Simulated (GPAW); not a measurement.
# TlCl: plasmons and their dispersion

Wanted: the plasmon energy of TlCl and how it moves with q. The cell comes from an older database entry, whose edges can differ from later determinations, mostly by under a per cent.

Calculated with GPAW 26.7.0; DFT, PBE, plane-wave PAW (GPAW data sets), scalar-relativistic, RPA, finite momentum transfer.

The database entry behind the starting cell differs from later determinations by our own check (0.1 to 0.3 % short, probably kX units), so it need not match the best structure at ambient conditions.

### 1. The structure

Symmetry: Pm-3m, No. 221, cubic system. The conventional cell has a = 3.834 Å, b = 3.834 Å, c = 3.834 Å, α = 90.00°, β = 90.00°, γ = 90.00°. Nearest to Tl lie 8 Cl at 3.32 Å. Nearest to Cl lie 8 Tl at 3.32 Å. Farther neighbours and most contacts between anions are not listed.

Structure file:

```cif
data_structure
_symmetry_space_group_name_H-M 'P 1'
_symmetry_Int_Tables_number 1
_cell_length_a 3.8340
_cell_length_b 3.8340
_cell_length_c 3.8340
_cell_angle_alpha 90.000
_cell_angle_beta 90.000
_cell_angle_gamma 90.000
_cell_volume 56.36
loop_
_atom_site_label
_atom_site_type_symbol
_atom_site_fract_x
_atom_site_fract_y
_atom_site_fract_z
_atom_site_occupancy
Tl1 Tl 0.00000 0.00000 0.00000 1
Cl2 Cl 0.50000 0.50000 0.50000 1
```

### 2. Bands for the response

The response needs many more empty bands than the density does.

This step: DFT, PBE, plane-wave PAW (GPAW data sets), scalar-relativistic, bands at fixed density (GPAW 26.7.0).

Contents of nscf.py:

```python
from ase.dft.bandgap import bandgap
from gpaw import GPAW, FermiDirac

calc = GPAW('gs.gpw').fixed_density(kpts={'size': (9, 9, 9), 'gamma': True}, nbands=58, convergence={'bands': 52},
                                    occupations=FermiDirac(0.001), txt='nscf.txt')
print('gap (eV)', bandgap(calc, output=None)[0])
print('direct gap (eV)', bandgap(calc, direct=True, output=None)[0])
print('top band over the Fermi level (eV)', min(calc.get_eigenvalues(kpt=k)[51] for k in range(len(calc.get_ibz_k_points()))) - calc.get_fermi_level())
calc.write('full.gpw', mode='all')
```

Started as:

```bash
$ OMP_NUM_THREADS=1 python nscf.py
```

Numbers of over 12 decimals in the logs are rounded to 6 here.

The program printed:

```text
Diagonalizing LCAO Hamiltonian
Converting LCAO to pw mode
convergence criteria:
- Maximum integral of absolute [eigenst]ate change: 4e-08 eV^2 / valence electron
maximum number of iterations: 150

SCF iterations
|iter     |      energy | eigst |  dens |
|iter:   1||             | +3.86 |       |
|iter:   2||             | +2.61 |       |
|iter:   3||             | +1.55 |       |
[...]
|iter:  12||             | -6.69 |       |
|iter:  13||             | -7.26 |       |
|iter:  14||             | -7.61c|       |
SCF steps: 14
  __  _  _
 | _ |_)|_||  |
 |__||  | ||/\| - 26.7.0

Versions:
  Python: 3.12.14
  ASE:    3.29.0
  Numpy:  2.5.5
  Scipy:  1.18.1
  Libxc:  7.0.0

Input parameters:
  mode=PW(ecut=500.0),
  convergence={'bands': 52},
  gpts=array([20, 20, 20]),
  kpts=MonkhorstPack(size=(9, 9, 9), gamma=True),
  maxiter=150,
  nbands=58,
  occupations=Occupations(name='fermi-dirac', width=0.001, fixmagmom=False),
  parallel={},
  xc=XC(name='PBE')

--- standard output ---
gap (eV) 2.320636
direct gap (eV) 2.320636
top band over the Fermi level (eV) 40.104066
```

Elapsed: 52 s, on 1 thread of Arm Neoverse V1, shared host; peak memory 0.2 GiB.

Read-outs, printed or worked out from the files:

```
gap on the k-mesh      : 2.321 eV
direct gap on the mesh : 2.321 eV
```

### 3. Loss at finite momentum

The inverse dielectric function at finite momentum is what electrons and inelastic X-rays measure.

This step: DFT, PBE, plane-wave PAW (GPAW data sets), scalar-relativistic, RPA, finite momentum transfer (GPAW 26.7.0).

Contents of eels.py:

```python
import numpy as np
from gpaw.response.df import DielectricFunction

df = DielectricFunction('full.gpw', frequencies={'type': 'nonlinear', 'domega0': 0.03, 'omega2': 8},
                        ecut=50,
                        eta=0.15,
                        nbands=52,
                        txt='df.txt')
for i, q_c in enumerate([[0.1111111111, 0.0000000000, 0.0000000000], [0.2222222222, 0.0000000000, 0.0000000000], [0.3333333333, 0.0000000000, 0.0000000000], [0.4444444444, 0.0000000000, 0.0000000000]]):
    df.get_eels_spectrum(xc='RPA', q_c=np.array(q_c), filename=f'eels_{i}.csv')
```

Started as:

```bash
$ OMP_NUM_THREADS=1 python eels.py
```

The program printed:

```text
Using integrator: PointIntegrator
NonLinearFrequencyDescriptor(from 0.000 to 58.017 eV, 484 points)
Nonperiodic BCs:  [False False False]
Using integrator: PointIntegrator
NonLinearFrequencyDescriptor(from 0.000 to 58.017 eV, 484 points)
Nonperiodic BCs:  [False False False]

Calculating chi0 body with:
    Ground state adapter containing:
    Number of spins: 1
    Number of kpoints: 729
    Number of irreducible kpoints: 35
    Number of completely occupied states: 10
    Number of partially occupied states: 10

    Linear response parametrization:
    q_c: [0.1111111111, 0.0, 0.0]
    Number of frequency points: 484
    Planewave cutoff: 50.0
    Number of bands: 52
    Number of planewaves: 41
    Broadening (eta): 0.15

Integrating chi0 body.

Symmetries of q_c:
    Direct symmetries (Uq -> q): 8
    Indirect symmetries (TUq -> q): 0
In total 8 allowed symmetries.

135 groups of equivalent kpoints. 81.481481% reduction.

Integral kind: spectral function
```

The job ended after 30 s (1 thread; peak memory 0.26 GiB).

This step gave:

| Quantity | Value |
| --- | --- |
| centre of weight of the strongest loss peak in the window | 17.80 eV |

The loss function −Im 1/ε(q,E) has structure finer than the step of the table below, so its rows give means over 1 eV, whole bins alone (the curve runs from 0 to 36 eV). Peaks (eV: height): q = 0.18 Å⁻¹ 9.3: 0.893, 11.8: 0.870, 17.7: 1.44, 25.6: 0.813; q = 0.36 Å⁻¹ 9.5: 0.923, 17.7: 1.46, 25.4: 0.794; q = 0.55 Å⁻¹ 9.8: 0.937, 17.7: 1.39, 22.2: 0.807, 25.6: 0.767; q = 0.73 Å⁻¹ 9.8: 0.769, 17.7: 1.13, 23.0: 0.890.

The momentum lies along (1.00, 0.00, 0.00). Loss function −Im 1/ε(q,E) against energy loss; means over each step:

```tsv
energy loss (eV)	q = 0.18 Å⁻¹	q = 0.36 Å⁻¹	q = 0.55 Å⁻¹	q = 0.73 Å⁻¹
1	0.00200	0.00172	0.00151	0.00134
2	0.00872	0.00439	0.00352	0.00304
3	0.0277	0.0212	0.0113	0.00653
4	0.0555	0.0453	0.0373	0.0295
5	0.0901	0.0946	0.0954	0.0894
6	0.191	0.196	0.186	0.168
7	0.291	0.282	0.295	0.287
8	0.367	0.330	0.292	0.302
9	0.704	0.648	0.554	0.460
10	0.563	0.674	0.728	0.631
11	0.604	0.504	0.392	0.376
12	0.716	0.558	0.443	0.355
13	0.544	0.505	0.418	0.321
14	0.622	0.584	0.534	0.482
15	0.711	0.672	0.625	0.559
16	0.727	0.728	0.673	0.583
17	0.929	0.885	0.852	0.778
18	1.22	1.22	1.16	1.02
19	0.822	0.817	0.809	0.808
20	0.702	0.693	0.710	0.715
21	0.671	0.682	0.669	0.666
22	0.666	0.677	0.748	0.799
23	0.536	0.644	0.765	0.865
24	0.509	0.565	0.638	0.720
25	0.744	0.724	0.703	0.712
26	0.750	0.728	0.703	0.679
27	0.610	0.619	0.619	0.612
28	0.504	0.540	0.570	0.611
29	0.427	0.455	0.485	0.522
30	0.417	0.423	0.414	0.415
31	0.515	0.486	0.460	0.455
32	0.504	0.495	0.475	0.472
33	0.503	0.492	0.479	0.465
34	0.389	0.392	0.387	0.372
35	0.315	0.308	0.307	0.304
```

### 4. What came out

```json
{
  "centre of weight of the strongest loss peak in the window (loss at finite momentum, q = 0.18 per Å)": "17.8 eV"
}
```

What this shows: At q = 0.18 Å⁻¹ the loss function has distinct maxima near 9.4 eV, 11.8 eV, 17.7 eV and 25.5 eV. Loss at finite momentum: the centre of weight of the main loss peak, taken over the points above half height, moves from 17.8 eV at q = 0.18 Å⁻¹ to 18.0 eV at 0.55 Å⁻¹. Heights and fine structure depend on the k-mesh and the broadening typed. Spin-orbit coupling is left out although heavy atoms are present. The window ends at 36 eV, and stronger loss can lie above it. Excitons are missing, and the PBE gap sets the onset of loss too low as a rule.

[Machine, clock and banner lines and Python warnings are left out of the logs.]

[Logs are printed without paths, hosts, clocks, repeated set-up lines and the standing remarks that a program may print on its own settings, such as how far it seeks lower states.]

[Hosts, paths, dates, database ids (printed as entryN), source tags and the programs' standing remarks are cut or masked in the printed files.]
